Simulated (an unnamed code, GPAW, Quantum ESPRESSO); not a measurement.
# Sr2MgAl3: valence-band photoemission, part 5 of 8

Wanted: projected DOS of Sr2MgAl3, weighted into photoemission and X-ray emission spectra, at several levels of theory.

unnamed code, Quantum ESPRESSO 7.5 and GPAW 26.7.0; DFT, LDA, plane-wave PAW, default files, scalar-relativistic (the session's first sound run).

So far. Step 3 (With PBEsol): Of the bands kept, 5 cross the Fermi level on this path. Step 4 (The same cell in Quantum ESPRESSO): The run ends at a pressure of -6.62 GPa, with forces up to 0.16 eV/Å.

## 6. Projected DOS and spectra

Level of this step: DFT, LDA, plane waves, ultrasoft GBRV pseudopotentials, scalar-relativistic (Quantum ESPRESSO).

projwfc.x splits the states by atom and shell, which the spectra need, since each shell has its own cross section.

Contents of projwfc.in:

```
&projwfc
  prefix = 'pes'
  outdir = './tmp'
  filpdos = 'pes'
  ngauss = 0
  degauss = 0.00735
  DeltaE = 0.05
  Emin = -24.54
  Emax = 17.46
/
```

On the command line:

```console
> OMP_NUM_THREADS=1 mpirun -n 4 projwfc.x -nk 4 -in projwfc.in > projwfc.out
```

Output:

```text
[banner, memory and clock lines left out]
Program PROJWFC v.7.5 starts

          URL

     ./tmp/pes.save/

     IMPORTANT: XC functional enforced from input :
     Exchange-correlation= PZ
                           (   1   1   0   0   0   0   0)
     Any further DFT definition will be discarded
     Please, verify this is what you really want

     G-vector sticks info

     Check: negative core charge=   -0.000001

     negative rho (up, down):  2.690E-01 0.000E+00

     Gaussian broadening (read from input): ngauss,degauss=   0    0.007350

     Calling projwave ....

  Problem Sizes
  natomwfc =           86
  nbnd     =           67
  nkstot   =           76
  npwx     =        10300
  nkb      =          164

     Atomic states used for projection
     (read from pseudopotential files):

     state #   1: atom   1 (Sr ), wfc  1 (l=0 m= 1)
     state #   2: atom   1 (Sr ), wfc  2 (l=1 m= 1)
     state #   3: atom   1 (Sr ), wfc  2 (l=1 m= 2)
     state #   4: atom   1 (Sr ), wfc  2 (l=1 m= 3)
     state #   5: atom   1 (Sr ), wfc  3 (l=2 m= 1)
     state #   6: atom   1 (Sr ), wfc  3 (l=2 m= 2)
     state #   7: atom   1 (Sr ), wfc  3 (l=2 m= 3)
     state #   8: atom   1 (Sr ), wfc  3 (l=2 m= 4)
     state #   9: atom   1 (Sr ), wfc  3 (l=2 m= 5)
     state #  10: atom   1 (Sr ), wfc  4 (l=0 m= 1)
     state #  11: atom   1 (Sr ), wfc  5 (l=1 m= 1)
     state #  12: atom   1 (Sr ), wfc  5 (l=1 m= 2)
     state #  13: atom   1 (Sr ), wfc  5 (l=1 m= 3)
     state #  14: atom   2 (Sr ), wfc  1 (l=0 m= 1)
     state #  15: atom   2 (Sr ), wfc  2 (l=1 m= 1)
     state #  16: atom   2 (Sr ), wfc  2 (l=1 m= 2)
[...]
state #  45: atom   4 (Sr ), wfc  3 (l=2 m= 2)
     state #  46: atom   4 (Sr ), wfc  3 (l=2 m= 3)
     state #  47: atom   4 (Sr ), wfc  3 (l=2 m= 4)
     state #  48: atom   4 (Sr ), wfc  3 (l=2 m= 5)
     state #  49: atom   4 (Sr ), wfc  4 (l=0 m= 1)
     state #  50: atom   4 (Sr ), wfc  5 (l=1 m= 1)
     state #  51: atom   4 (Sr ), wfc  5 (l=1 m= 2)
     state #  52: atom   4 (Sr ), wfc  5 (l=1 m= 3)
     state #  53: atom   5 (Al ), wfc  1 (l=0 m= 1)
     state #  54: atom   5 (Al ), wfc  2 (l=1 m= 1)
     state #  55: atom   5 (Al ), wfc  2 (l=1 m= 2)
     state #  56: atom   5 (Al ), wfc  2 (l=1 m= 3)
     state #  57: atom   6 (Al ), wfc  1 (l=0 m= 1)
     state #  58: atom   6 (Al ), wfc  2 (l=1 m= 1)
     state #  59: atom   6 (Al ), wfc  2 (l=1 m= 2)
     state #  60: atom   6 (Al ), wfc  2 (l=1 m= 3)
     state #  61: atom   7 (Al ), wfc  1 (l=0 m= 1)
     state #  62: atom   7 (Al ), wfc  2 (l=1 m= 1)
     state #  63: atom   7 (Al ), wfc  2 (l=1 m= 2)
     state #  64: atom   7 (Al ), wfc  2 (l=1 m= 3)
     state #  65: atom   8 (Al ), wfc  1 (l=0 m= 1)
     state #  66: atom   8 (Al ), wfc  2 (l=1 m= 1)
     state #  67: atom   8 (Al ), wfc  2 (l=1 m= 2)
     state #  68: atom   8 (Al ), wfc  2 (l=1 m= 3)
     state #  69: atom   9 (Al ), wfc  1 (l=0 m= 1)
     state #  70: atom   9 (Al ), wfc  2 (l=1 m= 1)
     state #  71: atom   9 (Al ), wfc  2 (l=1 m= 2)
     state #  72: atom   9 (Al ), wfc  2 (l=1 m= 3)
     state #  73: atom  10 (Al ), wfc  1 (l=0 m= 1)
     state #  74: atom  10 (Al ), wfc  2 (l=1 m= 1)
     state #  75: atom  10 (Al ), wfc  2 (l=1 m= 2)
     state #  76: atom  10 (Al ), wfc  2 (l=1 m= 3)
     state #  77: atom  11 (Mg ), wfc  1 (l=0 m= 1)
     state #  78: atom  11 (Mg ), wfc  2 (l=1 m= 1)
     state #  79: atom  11 (Mg ), wfc  2 (l=1 m= 2)
     state #  80: atom  11 (Mg ), wfc  2 (l=1 m= 3)
     state #  81: atom  11 (Mg ), wfc  3 (l=0 m= 1)
     state #  82: atom  12 (Mg ), wfc  1 (l=0 m= 1)
     state #  83: atom  12 (Mg ), wfc  2 (l=1 m= 1)
     state #  84: atom  12 (Mg ), wfc  2 (l=1 m= 2)
     state #  85: atom  12 (Mg ), wfc  2 (l=1 m= 3)
     state #  86: atom  12 (Mg ), wfc  3 (l=0 m= 1)

 k =   0.0000000000  0.0000000000  0.0000000000
==== e(   1) =   -69.73652 eV ====
     psi = 0.493*[#  77]+0.493*[#  82]
    |psi|^2 = 1.000
==== e(   2) =   -69.73652 eV ====
     psi = 0.492*[#  77]+0.492*[#  82]+0.001*[#   5]+0.001*[#  10]+0.001*[#  18]
          +0.001*[#  23]+0.001*[#  31]+0.001*[#  36]+0.001*[#  44]+0.001*[#  49]

    |psi|^2 = 1.000
==== e(   3) =   -37.17216 eV ====
     psi = 0.250*[#  79]+0.250*[#  80]+0.250*[#  84]+0.250*[#  85]
    |psi|^2 = 1.000
==== e(   4) =   -37.17216 eV ====
     psi = 0.250*[#  79]+0.250*[#  80]+0.250*[#  84]+0.250*[#  85]
    |psi|^2 = 1.000
==== e(   5) =   -37.17215 eV ====
     psi = 0.250*[#  79]+0.250*[#  80]+0.250*[#  84]+0.250*[#  85]
    |psi|^2 = 1.000
==== e(   6) =   -37.17215 eV ====
     psi = 0.250*[#  79]+0.250*[#  80]+0.250*[#  84]+0.250*[#  85]
    |psi|^2 = 1.000
==== e(   7) =   -37.15968 eV ====
     psi = 0.499*[#  78]+0.499*[#  83]
    |psi|^2 = 1.000
==== e(   8) =   -37.15963 eV ====
     psi = 0.499*[#  78]+0.499*[#  83]
    |psi|^2 = 1.000
==== e(   9) =   -30.27968 eV ====
     psi = 0.246*[#   1]+0.246*[#  14]+0.246*[#  27]+0.246*[#  40]+0.002*[#  10]
          +0.002*[#  23]+0.002*[#  36]+0.002*[#  49]+0.002*[#  81]+0.002*[#  86]

    |psi|^2 = 1.000
==== e(  10) =   -30.27056 eV ====
     psi = 0.230*[#   1]+0.230*[#  14]+0.230*[#  27]+0.230*[#  40]+0.010*[#  11]
          +0.010*[#  24]+0.010*[#  37]+0.010*[#  50]+0.004*[#  54]+0.004*[#  58]
          +0.004*[#  62]+0.004*[#  66]+0.004*[#  70]+0.004*[#  74]+0.003*[#   5]
          +0.003*[#  18]+0.003*[#  31]+0.003*[#  44]
    |psi|^2 = 1.000
==== e(  11) =   -30.25324 eV ====
     psi = 0.229*[#   1]+0.229*[#  14]+0.229*[#  27]+0.229*[#  40]+0.007*[#  11]
          +0.007*[#  24]+0.007*[#  37]+0.007*[#  50]+0.007*[#  10]+0.007*[#  23]
          +0.007*[#  36]+0.007*[#  49]+0.006*[#   5]+0.006*[#  18]+0.006*[#  31]
          +0.006*[#  44]
    |psi|^2 = 1.000
==== e(  12) =   -30.24408 eV ====
     psi = 0.238*[#   1]+0.238*[#  14]+0.238*[#  27]+0.238*[#  40]+0.012*[#  10]
          +0.012*[#  23]+0.012*[#  36]+0.012*[#  49]
    |psi|^2 = 1.000
==== e(  13) =   -12.40118 eV ====
     psi = 0.245*[#   2]+0.245*[#  15]+0.245*[#  28]+0.245*[#  41]+0.002*[#  11]
          +0.002*[#  24]+0.002*[#  37]+0.002*[#  50]+0.001*[#  10]+0.001*[#  23]
          +0.001*[#  36]+0.001*[#  49]
    |psi|^2 = 1.000
==== e(  14) =   -12.40049 eV ====
     psi = 0.122*[#   3]+0.122*[#   4]+0.122*[#  16]+0.122*[#  17]+0.122*[#  29]
          +0.122*[#  30]+0.122*[#  42]+0.122*[#  43]+0.002*[#  63]+0.002*[#  75]
          +0.002*[#  56]+0.002*[#  60]+0.002*[#  68]+0.002*[#  72]+0.001*[#   8]
          +0.001*[#   9]+0.001*[#  21]+0.001*[#  22]+0.001*[#  34]+0.001*[#  35]
          +0.001*[#  47]+0.001*[#  48]
    |psi|^2 = 1.000
==== e(  15) =   -12.40049 eV ====
[...]
+0.001*[#  47]+0.001*[#  48]
[...]
+0.003*[#  52]
[...]
+0.003*[#  52]
[...]
k =   0.0000000000  0.0000000000  0.1046992110
[...]
psi = 0.493*[#  77]+0.493*[#  82]
[...]
psi = 0.250*[#  79]+0.250*[#  80]+0.250*[#  84]+0.250*[#  85]
[...]
psi = 0.250*[#  79]+0.250*[#  80]+0.250*[#  84]+0.250*[#  85]
[...]
psi = 0.250*[#  79]+0.250*[#  80]+0.250*[#  84]+0.250*[#  85]
[...]
psi = 0.250*[#  79]+0.250*[#  80]+0.250*[#  84]+0.250*[#  85]
[...]
psi = 0.499*[#  78]+0.499*[#  83]
[...]
psi = 0.499*[#  78]+0.499*[#  83]
[...]
+0.003*[#  18]+0.003*[#  31]+0.003*[#  44]
[...]
+0.005*[#  44]
[...]
+0.001*[#  37]+0.001*[#  50]
[...]
+0.001*[#  36]+0.001*[#  49]
[...]
+0.001*[#  47]+0.001*[#  48]
[...]
+0.001*[#  47]+0.001*[#  48]
[...]
+0.003*[#  18]+0.003*[#  31]+0.003*[#  44]
[...]
+0.001*[#  48]
[...]
+0.001*[#  48]
[...]
+0.001*[#  66]+0.001*[#  70]+0.001*[#  74]
[...]
+0.001*[#  48]+0.001*[#  63]+0.001*[#  75]
[...]
+0.001*[#  48]+0.001*[#  63]+0.001*[#  75]
[...]
+0.001*[#  34]+0.001*[#  35]+0.001*[#  47]+0.001*[#  48]
[...]
+0.001*[#  34]+0.001*[#  35]+0.001*[#  47]+0.001*[#  48]
[...]
+0.001*[#  41]
[...]
+0.002*[#  49]+0.002*[#  77]+0.002*[#  82]
[...]
+0.001*[#   1]+0.001*[#  14]+0.001*[#  27]+0.001*[#  40]
[...]
+0.001*[#  29]+0.001*[#  30]+0.001*[#  42]+0.001*[#  43]
[...]
+0.001*[#  29]+0.001*[#  30]+0.001*[#  42]+0.001*[#  43]
[...]
+0.002*[#  29]+0.002*[#  30]+0.002*[#  42]+0.002*[#  43]
[...]
+0.002*[#  29]+0.002*[#  30]+0.002*[#  42]+0.002*[#  43]
[...]
+0.003*[#  73]+0.001*[#  63]+0.001*[#  75]
[...]
+0.003*[#  73]+0.001*[#  63]+0.001*[#  75]
[...]
+0.001*[#  29]+0.001*[#  30]+0.001*[#  42]+0.001*[#  43]
[...]
+0.001*[#  29]+0.001*[#  30]+0.001*[#  42]+0.001*[#  43]
[...]
+0.002*[#  71]
[...]
+0.001*[#  72]
[...]
+0.001*[#  74]
[...]
+0.008*[#  73]+0.001*[#  63]+0.001*[#  75]
[...]
+0.008*[#  73]+0.001*[#  63]+0.001*[#  75]
[...]
k =   0.0000000000  0.0000000000  0.2093984221
[...]
psi = 0.493*[#  77]+0.493*[#  82]
[...]
psi = 0.492*[#  77]+0.492*[#  82]
[...]
psi = 0.250*[#  79]+0.250*[#  80]+0.250*[#  84]+0.250*[#  85]
[...]
psi = 0.250*[#  79]+0.250*[#  80]+0.250*[#  84]+0.250*[#  85]
[...]
psi = 0.250*[#  79]+0.250*[#  80]+0.250*[#  84]+0.250*[#  85]
[...]
psi = 0.250*[#  79]+0.250*[#  80]+0.250*[#  84]+0.250*[#  85]
[...]
psi = 0.499*[#  78]+0.499*[#  83]
[...]
psi = 0.499*[#  78]+0.499*[#  83]
[...]
+0.003*[#  18]+0.003*[#  31]+0.003*[#  44]
[...]
+0.002*[#  18]+0.002*[#  31]+0.002*[#  44]
[...]
+0.002*[#  41]+0.001*[#  64]+0.001*[#  76]
[...]
+0.011*[#  11]+0.011*[#  24]+0.011*[#  37]+0.011*[#  50]
[...]
==== e( 
[... cut ...]
[#  23]+0.011*[#  36]
[...]
+0.004*[#  63]+0.004*[#  75]
[...]
+0.002*[#  38]+0.002*[#  39]+0.002*[#  51]+0.002*[#  52]
[...]
k =   0.3333333333  0.5773502691  0.2093984221
[...]
+0.002*[#  81]+0.002*[#  86]
[...]
+0.002*[#  81]+0.002*[#  86]
[...]
psi = 0.250*[#  79]+0.250*[#  80]+0.250*[#  84]+0.250*[#  85]
[...]
psi = 0.250*[#  79]+0.250*[#  80]+0.250*[#  84]+0.250*[#  85]
[...]
psi = 0.250*[#  79]+0.250*[#  80]+0.250*[#  84]+0.250*[#  85]
[...]
psi = 0.250*[#  79]+0.250*[#  80]+0.250*[#  84]+0.250*[#  85]
[...]
psi = 0.499*[#  78]+0.499*[#  83]
[...]
psi = 0.499*[#  78]+0.499*[#  83]
[...]
+0.001*[#  34]+0.001*[#  35]+0.001*[#  47]+0.001*[#  48]
[...]
+0.001*[#  34]+0.001*[#  35]+0.001*[#  47]+0.001*[#  48]
[...]
+0.001*[#  47]+0.001*[#  48]
[...]
+0.001*[#  47]+0.001*[#  48]
[...]
+0.002*[#  49]
[...]
+0.002*[#  49]
[...]
+0.002*[#  49]
[...]
+0.004*[#  50]
[...]
+0.004*[#  50]
[...]
+0.003*[#  52]
[...]
+0.004*[#  52]
[...]
+0.001*[#  29]+0.001*[#  30]+0.001*[#  42]+0.001*[#  43]
[...]
+0.001*[#  82]
    |psi|^2 = 0.996
==== e(  27) =     0.12360 eV ====
     psi = 0.061*[#  53]+0.061*[#  57]+0.061*[#  61]+0.061*[#  65]+0.061*[#  69]
[...]
+0.001*[#  28]+0.001*[#  41]
    |psi|^2 = 0.997
==== e(  28) =     0.12360 eV ====
     psi = 0.061*[#  53]+0.061*[#  57]+0.061*[#  61]+0.061*[#  65]+0.061*[#  69]
[...]
+0.001*[#  28]+0.001*[#  41]
    |psi|^2 = 0.997
==== e(  29) =     1.53641 eV ====
     psi = 0.053*[#  53]+0.053*[#  57]+0.053*[#  61]+0.053*[#  65]+0.053*[#  69]
[...]
+0.001*[#   2]+0.001*[#  15]+0.001*[#  28]+0.001*[#  41]
    |psi|^2 = 0.996
==== e(  30) =     1.53641 eV ====
     psi = 0.053*[#  53]+0.053*[#  57]+0.053*[#  61]+0.053*[#  65]+0.053*[#  69]
[...]
+0.001*[#   2]+0.001*[#  15]+0.001*[#  28]+0.001*[#  41]
    |psi|^2 = 0.996
==== e(  31) =     2.71579 eV ====
     psi = 0.109*[#  81]+0.109*[#  86]+0.058*[#  54]+0.058*[#  58]+0.058*[#  62]
[...]
+0.001*[#  55]+0.001*[#  59]+0.001*[#  67]+0.001*[#  71]
    |psi|^2 = 0.994
==== e(  32) =     3.70906 eV ====
     psi = 0.076*[#  81]+0.076*[#  86]+0.067*[#  54]+0.067*[#  58]+0.067*[#  62]
[...]
|psi|^2 = 0.984
==== e(  33) =     4.13748 eV ====
     psi = 0.072*[#  54]+0.072*[#  58]+0.072*[#  62]+0.072*[#  66]+0.072*[#  70]
[...]
+0.018*[#  12]+0.018*[#  13]+0.018*[#  25]+0.018*[#  26]+0.018*[#  38]
          +0.018*[#  39]+0.018*[#  51]+0.018*[#  52]+0.014*[#  11]+0.014*[#  24]
          +0.014*[#  37]+0.014*[#  50]+0.012*[#   5]+0.012*[#  18]+0.012*[#  31]
          +0.012*[#  44]+0.009*[#  53]+0.009*[#  57]+0.009*[#  61]+0.009*[#  65]
          +0.009*[#  69]+0.009*[#  73]+0.006*[#   6]+0.006*[#   7]+0.006*[#   8]
          +0.006*[#   9]+0.006*[#  19]+0.006*[#  20]+0.006*[#  21]+0.006*[#  22]
          +0.006*[#  32]+0.006*[#  33]+0.006*[#  34]+0.006*[#  35]+0.006*[#  45]
          +0.006*[#  46]+0.006*[#  47]+0.006*[#  48]+0.004*[#   1]+0.004*[#  14]
          +0.004*[#  27]+0.004*[#  40]
    |psi|^2 = 0.987
==== e(  34) =     4.13748 eV ====
     psi = 0.072*[#  54]+0.072*[#  58]+0.072*[#  62]+0.072*[#  66]+0.072*[#  70]
          +0.072*[#  74]+0.032*[#  10]+0.032*[#  23]+0.032*[#  36]+0.032*[#  4
```

Numbers from this step:

| Item | Value |
| --- | --- |
| share of occupied states in no projected shell | 0.0054 of the occupied states in the window |
| DOS at the Fermi level | 8.610 states/eV/cell |

Simulated valence spectra by photon energy, shown to 13 eV, since a deeper line would dwarf them at some energies; the 100 % can be that line's tail at the edge; this run's widths, added to any smearing of the DOS itself: Gaussian 0.1 eV, Lorentzian 0.1 eV. Table of intensity by binding energy, zero at the Fermi level; values in % of the maximum within 13 eV:

| binding energy (eV) | 21.2 eV | 100 eV | 1486.7 eV | 5414.7 eV | 9251.7 eV |
| --- | --- | --- | --- | --- | --- |
| -1.0 | 1.07 | 1.17 | 0.930 | 0.730 | 0.685 |
| -0.5 | 2.69 | 2.72 | 2.02 | 1.42 | 1.29 |
| 0.0 | 55.8 | 48.6 | 35.8 | 21.3 | 18.3 |
| 0.5 | 97.8 | 95.5 | 64.9 | 39.8 | 34.9 |
| 1.0 | 74.0 | 93.6 | 56.0 | 38.3 | 35.9 |
| 1.5 | 48.6 | 71.3 | 43.9 | 36.5 | 37.5 |
| 2.0 | 34.0 | 55.9 | 34.1 | 30.8 | 32.8 |
| 2.5 | 16.9 | 23.4 | 17.7 | 15.6 | 15.6 |
| 3.0 | 39.7 | 55.8 | 55.1 | 53.2 | 52.8 |
| 3.5 | 45.6 | 80.8 | 77.5 | 81.0 | 83.0 |
| 4.0 | 16.2 | 29.9 | 27.2 | 28.4 | 29.3 |
| 4.5 | 15.8 | 26.2 | 24.7 | 24.5 | 24.4 |
| 5.0 | 24.8 | 45.3 | 43.9 | 45.8 | 46.5 |
| 5.5 | 8.05 | 15.3 | 15.5 | 16.6 | 17.0 |
| 6.0 | 23.6 | 49.5 | 52.8 | 57.4 | 58.0 |
| 6.5 | 9.61 | 33.1 | 37.7 | 47.0 | 50.5 |
| 7.0 | 1.89 | 9.54 | 11.6 | 15.8 | 17.8 |
| 7.5 | 0.377 | 1.04 | 1.44 | 1.78 | 1.85 |
| 8.0 | 0.233 | 0.592 | 0.978 | 1.20 | 1.21 |
| 8.5 | 0.169 | 0.435 | 0.852 | 1.05 | 1.05 |
| 9.0 | 0.131 | 0.359 | 0.822 | 1.03 | 1.02 |
| 9.5 | 0.106 | 0.319 | 0.839 | 1.06 | 1.04 |
| 10.0 | 0.0886 | 0.299 | 0.890 | 1.14 | 1.11 |
| 10.5 | 0.0754 | 0.293 | 0.970 | 1.25 | 1.22 |
| 11.0 | 0.0651 | 0.298 | 1.08 | 1.40 | 1.37 |
| 11.5 | - | 0.313 | 1.23 | 1.60 | 1.56 |
| 12.0 | - | 0.340 | 1.42 | 1.86 | 1.81 |
| 12.5 | - | 0.381 | 1.68 | 2.21 | 2.15 |

Spectra as before, but with a recipe of its own (widths, and in some runs the light), which changes peak heights and what is resolved: Gaussian 0.1 eV, Lorentzian 0.1 eV plus 0 times the binding energy, linear light, analyser at 54.7°, Fermi edge at 300 K; some photon energies differ too.

(Part 5 of 8 ends here.)

[Logs are printed without paths, hosts, clocks, repeated set-up lines and the standing remarks that a program may print on its own settings, such as how far it seeks lower states.]

[Hosts, paths, dates, database ids (printed as entryN), source tags and the programs' standing remarks are cut or masked in the printed files.]

[Maps of the electrostatic potential energy from the unnamed code leave out the sawtooth potential of an applied field or a dipole correction, so their vacuum need not be flat; work functions include it.]

[Peak lists hold at most the 14 tallest peaks of each spectrum; further lines can be left out.]
